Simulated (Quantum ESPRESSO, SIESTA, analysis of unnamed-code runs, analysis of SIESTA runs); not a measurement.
# CaF2 (Fm-3m):H_i (bond centre, by F), a ladder of methods on one cell (SIESTA), part 3 of 3

Question: at which Fermi levels does H_i (bond centre, by F) in CaF2 (Fm-3m) change its charge, and how much of the answer depends on the k-points? The model is a cell of 81 host atoms with 1 H put in.

SIESTA 5.4.2; SIESTA numerical-orbital DFT, PBEsol, DZP basis, PseudoDojo 0.4.1 potentials converted to PSML; charged supercells in a uniform background, point-charge correction with alignment at far sites; the defect is named by its starting site, which the atom put in leaves on relaxing, at some charges or all.

So far. Step 2 (Band edges): The gap at this level is 6.52 eV.

## (3) Relaxing each charge state (continued)

Level of this step: SIESTA numerical-orbital DFT, PBEsol, DZP basis, PseudoDojo 0.4.1 potentials converted to PSML; relaxation of all atoms of a defect supercell (SIESTA).

Electrostatic potential energy in the ac plane at fractional y = 0.375, through the centre, with atoms of Ca and F and H within 0.45 Å of it. With pseudopotentials it is smooth inside the atoms' cores, unlike the true potential.

Ten even steps from '0' (-73 eV) to '9' (-3 eV), each cell a mean:
```
047999998510479999984104799999841
567999999865679999998656799999986
888999999998889999999988899999999
999999999999999999999999999999999
986799999999867999999999779999999
996369988889963699988999636999889
799889986447898899876679988998766
268999986102789999862027899998620
037999998633689999984004799999840
457899999887789999998655789999986
888999999999999999999988899999999
999999999999989999999999999999999
997799999999987999999999779999999
996269998899999999988999636999889
899779987678999999876689978998766
278999986213799999873026899998610
047999997400489999985003799999840
567899999854579999998645789999986
888999999988889999999988899999999
999999999999999999999999999999999
997799999999977999999999779999999
996479998899963799988999636999889
799889987567897899876679987998756
378999986102689999862027899998610
```
Columns run along a (11.7 Å; values clipped at the 3rd and 97th percentile), rows up along c (11.7 Å). Atoms in or near the plane, at fractional coordinates: Ca at (0.00, 0.01), F at (0.08, 0.09), Ca at (0.00, 0.34), F at (0.08, 0.42), Ca at (0.00, 0.67), F at (0.08, 0.76), Ca at (0.33, 0.00), F at (0.42, 0.08), Ca at (0.33, 0.33), F at (0.41, 0.76), Ca at (0.67, 0.00), F at (0.75, 0.08), Ca at (0.67, 0.33), F at (0.75, 0.42) and more.

The states that were run, at one point at (¼, ¼, ¼), on 1 MPI rank of Arm Neoverse V1, shared host:

```tsv
charge	moment (μB)	outcome	structures computed	largest displacement of a host atom from its site (Å)	lowest empty less highest filled level (eV)
−1	0	converged	22	2.27	4.37
0	1	converged	18	1.13	1.98
+1	0	converged	60	0.47	6.61
```

Against the host's sites the lattice moves most at charge −1 (2.27 Å); the smallest move among the states is 0.47 Å.

At charge −1, 0 and +1 the atom put in ends up to 0.96 Å from where it was put, so the defect's name tells the start alone.

## (4) Corrections and levels

A charged cell interacts with its images and the background. The point-charge term, screened by the static dielectric constant, takes that out, and the potential far from the defect is aligned with the host's. Chemical potentials: F (F2 molecule) and H (H2 molecule), run alike.

By state, in eV; the first energy still holds the atoms taken out or put in:

```tsv
charge	moment (μB)	energy over the host, electrons at the valence top	point-charge term	potential shift at far sites	its spread	correction
−1	0	-9.104	0.247	0.011	0.141	0.236
0	1	-11.978	0.000	-	-	0.000
+1	0	-17.183	0.247	0.035	0.066	0.282
```

Potentials at atomic sites for charge −1, some of the atoms; distances and the model charge refer to the site on which the defect was built:

```tsv
atom	distance from that site (Å)	potential less the host's (eV)	point-charge model (eV)
Ca43	1.271	0.005	0.912
F36	3.041	-0.162	0.123
F15	4.070	0.162	-0.001
Ca52	4.088	-0.087	-0.003
Ca58	4.925	-0.067	-0.058
F48	4.988	-0.170	-0.050
F17	5.315	0.131	-0.068
F30	5.673	-0.168	-0.075
F21	6.273	0.141	-0.099
Ca55	6.299	-0.083	-0.100
F80	7.638	-0.130	-0.113
```

Over the charge states the far sites scatter by a standard deviation of up to 0.14 eV about the model, a measure of how poorly the alignment is known.

Chemical potentials of the elements' reference phases in the same program. Formation energy by charge state (elemental references; gap 6.52 eV):

```tsv
charge	at valence top (eV)	at conduction bottom (eV)	correction included (eV)
+1	-1.43	5.09	0.28
0	3.49	3.49	0.00
−1	6.60	0.08	0.24
```

```tsv
Fermi level (eV)	lowest formation energy (eV)
0.00	-1.43
0.59	-0.84
1.18	-0.25
1.78	0.35
2.37	0.94
2.96	1.53
3.56	2.13
4.15	2.45
4.74	1.86
5.34	1.27
5.93	0.67
6.52	0.08
```

So at this level: (+1/0) at 4.92 eV (5.21 without the correction) and (0/−1) at 3.11 eV (2.87 without the correction), in a gap of 6.52 eV. Charge 0 is not the lowest at any Fermi level, so the levels next to it are not crossed: the charge changes at (+1/−1), 4.02 eV.

## (5) SIESTA, PBEsol, DZP, 2×2×2

The k-points change from one point at (¼, ¼, ¼) to 2×2×2 shifted by half a step on the same structures. A defect state disperses through its periodic images, and a carrier in a host band fills it differently at other k-points; both move the energies of the states that hold these electrons.

Input file defect.fdf:

```
SystemName                      Ca27HF54
SystemLabel                     defect
NumberOfSpecies                 3
NumberOfAtoms                   82
%block ChemicalSpeciesLabel
  1   20 Ca
  2    9 F
  3    1 H
%endblock ChemicalSpeciesLabel
LatticeConstant                 1.0 Ang
%block LatticeVectors
     0.000474000     8.266131000     8.266131000
     8.266131000     0.000474000     8.266131000
     8.266131000     8.266131000     0.000474000
%endblock LatticeVectors
AtomicCoordinatesFormat         Fractional
%block AtomicCoordinatesAndAtomicSpecies
    -0.001029814    -0.001217337     0.002611397  1
     0.248301792     0.248040833     0.254934780  2
[... 2 atom lines left out ...]
     0.248525177     0.248273775     0.588139560  2
[... 8 atom lines left out ...]
     0.247579736     0.582425109     0.589072251  2
[... 17 atom lines left out ...]
     0.582736516     0.247250904     0.589144597  2
[... 7 atom lines left out ...]
     0.339715861     0.339519506     0.330117592  1
[... 2 atom lines left out ...]
     0.330927992     0.330591782     0.674872097  1
[... 38 atom lines left out ...]
     0.410183678     0.409763869     0.439163952  3
%endblock AtomicCoordinatesAndAtomicSpecies
%block kgrid.MonkhorstPack
    2   0   0  0.50
    0   2   0  0.50
    0   0   2  0.50
%endblock kgrid.MonkhorstPack
XC.Functional                   GGA
XC.Authors                      PBEsol
PAO.BasisSize                   DZP
PAO.EnergyShift                 0.005 Ry
Mesh.Cutoff                     300 Ry
NetCharge                       -1.0
OccupationFunction              FD
ElectronicTemperature           0.01 eV
MaxSCFIterations                150
SCF.MustConverge                true
SCF.Mixer.Method                Pulay
SCF.Mixer.Weight                0.2
SCF.Mixer.History               10
SCF.DM.Tolerance                1.0e-4
SCF.H.Tolerance                 1.0e-3 eV
WriteForces                     true
Charge.Mulliken                 end
SaveRho                         true
SaveElectrostaticPotential      true
Charge.Hirshfeld                end
Charge.Voronoi                  end
```

Launch:

```console
$ OMP_NUM_THREADS=1 siesta defect.fdf > defect.out
```

The program printed:

```text
Version         : 5.4.2

                           ***********************
                           *  WELCOME TO SIESTA  *
                           ***********************

[...]
reinit: Reading from file defect.fdf

reinit: -----------------------------------------------------------------------
reinit: System Name: Ca27HF54
reinit: -----------------------------------------------------------------------
reinit: System Label: defect
reinit: -----------------------------------------------------------------------

initatom: Reading input for the pseudopotentials and atomic orbitals ----------
Species number:   1 Atomic number:   20 Label: Ca
Species number:   2 Atomic number:    9 Label: F
Species number:   3 Atomic number:    1 Label: H

[... pseudopotential checks and orbital generation ...]

prinput: Basis input

PAO.BasisType split

%block ChemicalSpeciesLabel
    1   20 Ca                      # Species index, atomic number, species label
    2    9 F                       # Species index, atomic number, species label
    3    1 H                       # Species index, atomic number, species label
%endblock ChemicalSpeciesLabel

%block PAO.Basis                 # Define Basis set
# WARNING: This information might be incomplete!
Ca                    4                    # Species label, number of l-shells
 n=3   0   1                         # n, l, Nzeta
   3.400
   1.000
 n=4   0   2                         # n, l, Nzeta
   9.113      6.702
   1.000      1.000
 n=3   1   1                         # n, l, Nzeta
   3.897
   1.000
 n=4   1   1                         # n, l, Nzeta
   9.113
   1.000
F                     2                    # Species label, number of l-shells
 n=2   0   2                         # n, l, Nzeta
   3.462      2.100
[...]
2   -0.003979   -0.006594   -0.010187
     3    0.002671    0.002535   -0.000220
[...]
81   -0.002098   -0.001368    0.002896
    82   -0.018442   -0.022086   -0.011393
   Tot    0.014706    0.013824    0.000422
   Max    0.036302
   Res    0.011570    sqrt( Sum f_i^2 / 3N )
   Max    0.036302    constrained
[...]
Stress tensor Voigt[x,y,z,yz,xz,xy] (kbar):        0.43        0.43        0.51       -0.50       -0.52        0.29
(Free)E + p*V (eV/cell)   -64639.2953
Target enthalpy (eV/cell)   -64638.9742
[...]
siesta: Final energy (eV):
siesta:  Band Struct. =  -13802.640682
siesta:       Kinetic =   33603.491672
siesta:       Hartree =   16724.090335
siesta:         Exch. =  -12483.855899
siesta:         Corr. =    -913.814659
siesta:   Exch.-corr. =  -13397.670558
siesta:  Ion-electron =  -66621.484867
siesta:       Ion-ion =  -34947.400772
siesta:         Total =  -64638.974189
siesta:         Fermi =      -3.586105
[...]
siesta: Stress tensor (static) (eV/Ang**3):
siesta:     0.000268    0.000178   -0.000324
siesta:     0.000178    0.000266   -0.000314
siesta:    -0.000324   -0.000314    0.000318
[...]
siesta: Cell volume =       1129.534472 Ang**3
[...]
siesta: Pressure (static):
siesta:                Solid            Molecule  Units
siesta:          -0.00000310         -0.00000112  Ry/Bohr**3
siesta:          -0.00028429         -0.00010303  eV/Ang**3
siesta:          -0.45547583         -0.16507583  kBar
[...]
mulliken: Qtot =      650.000

Mulliken Atomic Populations:
Atom #   charge [q] valence [e]  Species
     1     1.290768    8.709232  Ca
     2    -0.641885    7.641885  F
     3    -0.651653    7.651653  F
     4     1.291683    8.708317  Ca
     5    -0.632681    7.632681  F
[...]
7     1.297035    8.702965  Ca
[...]
76     1.297830    8.702170  Ca
[...]
79     1.309296    8.690704  Ca
    80    -0.652624    7.652624  F
    81    -0.643058    7.643058  F
    82    -0.944674    1.944674  H
 Total    -1.000000

[...]
Job completed
```

On the kept structures the largest force at this level is 0.06 eV/Å, so they are close to rest here too.

By state, in eV; the first energy still holds the atoms taken out or put in:

```tsv
charge	moment (μB)	energy over the host, electrons at the valence top	point-charge term	potential shift at far sites	its spread	correction
−1	0	-9.090	0.247	0.010	0.141	0.237
0	1	-11.969	0.000	-	-	0.000
+1	0	-17.179	0.247	0.035	0.066	0.282
```

Against the first level the gap goes from 6.52 to 6.52 eV, and the level that moves most, (0/−1), from 3.11 to 3.12 eV. Both gaps come from the dense mesh of the unit cell, so this step does not test the gap. Charge 0 is not the lowest at any Fermi level, so the levels next to it are not crossed: the charge changes at (+1/−1), 4.02 eV.

## (6) Side by side

Gap and levels in eV, each above its own valence top:

```tsv
level of method	gap	(+1/0)	(0/−1)	runs
SIESTA, PBEsol, DZP, k = ¼	6.52	4.92	3.11	relaxations
SIESTA, PBEsol, DZP, 2×2×2	6.52	4.93	3.12	single points
```

Formation energies in eV with the Fermi level at the valence top and the elements as references, each run at its own level:

```tsv
level of method	+1	0	−1
SIESTA, PBEsol, DZP, k = ¼	-1.43	3.49	6.60
SIESTA, PBEsol, DZP, 2×2×2	-1.43	3.50	6.62
```

## (7) Outcome

```json
{"gap of the host (SIESTA, PBEsol)": "6.52 eV", "largest shift of a level that keeps clear of the band edges, SIESTA, PBEsol, DZP, 2×2×2": "0.01 eV", "level (plus 1/minus 1), SIESTA, PBEsol, DZP, k = ¼": "4.02 eV above the valence top", "level (plus 1/minus 1), SIESTA, PBEsol, DZP, 2×2×2": "4.02 eV above the valence top"}
```

In words: At the level trusted most (SIESTA, PBEsol, DZP, 2×2×2) the charge changes at 4.02 eV (+1/−1) above the valence top, in a gap of 6.52 eV. Going to PBEsol, DZP, 2×2×2 moves the levels that keep clear of the band edges by at most 0.01 eV. Only the charges −1, 0 and +1 were placed; others may be stable too. SIESTA's default basis gives Ca no d functions, which their compounds' conduction bands and lattices need. What this leaves open: PBEsol makes the gap too small and tends to spread out bound carriers; where a gas molecule sets a chemical potential or the host's formation energy, its binding is uncorrected.

[Logs are printed without paths, hosts, clocks, repeated set-up lines and the standing remarks that a program may print on its own settings, such as how far it seeks lower states.]

[Hosts, paths, dates, database ids (printed as entryN), source tags and the programs' standing remarks are cut or masked in the printed files.]

[For some hosts the program warned that the k-mesh of the response run may be too coarse for force constants and the static dielectric constant; such warnings are not shown here.]

[Charge tables in the logs are Mulliken or Hirshfeld populations, whose sizes and signs can differ; where basis functions stand at a vacancy, SIESTA counts their charge against the missing atom's valence.]

[In relaxation paths of CP2K, step 0 can be the structure after the first move, since the trajectory file begins there, and the last row can be the final structure solved once more.]

[This study's Quantum ESPRESSO runs used version 7.5.]
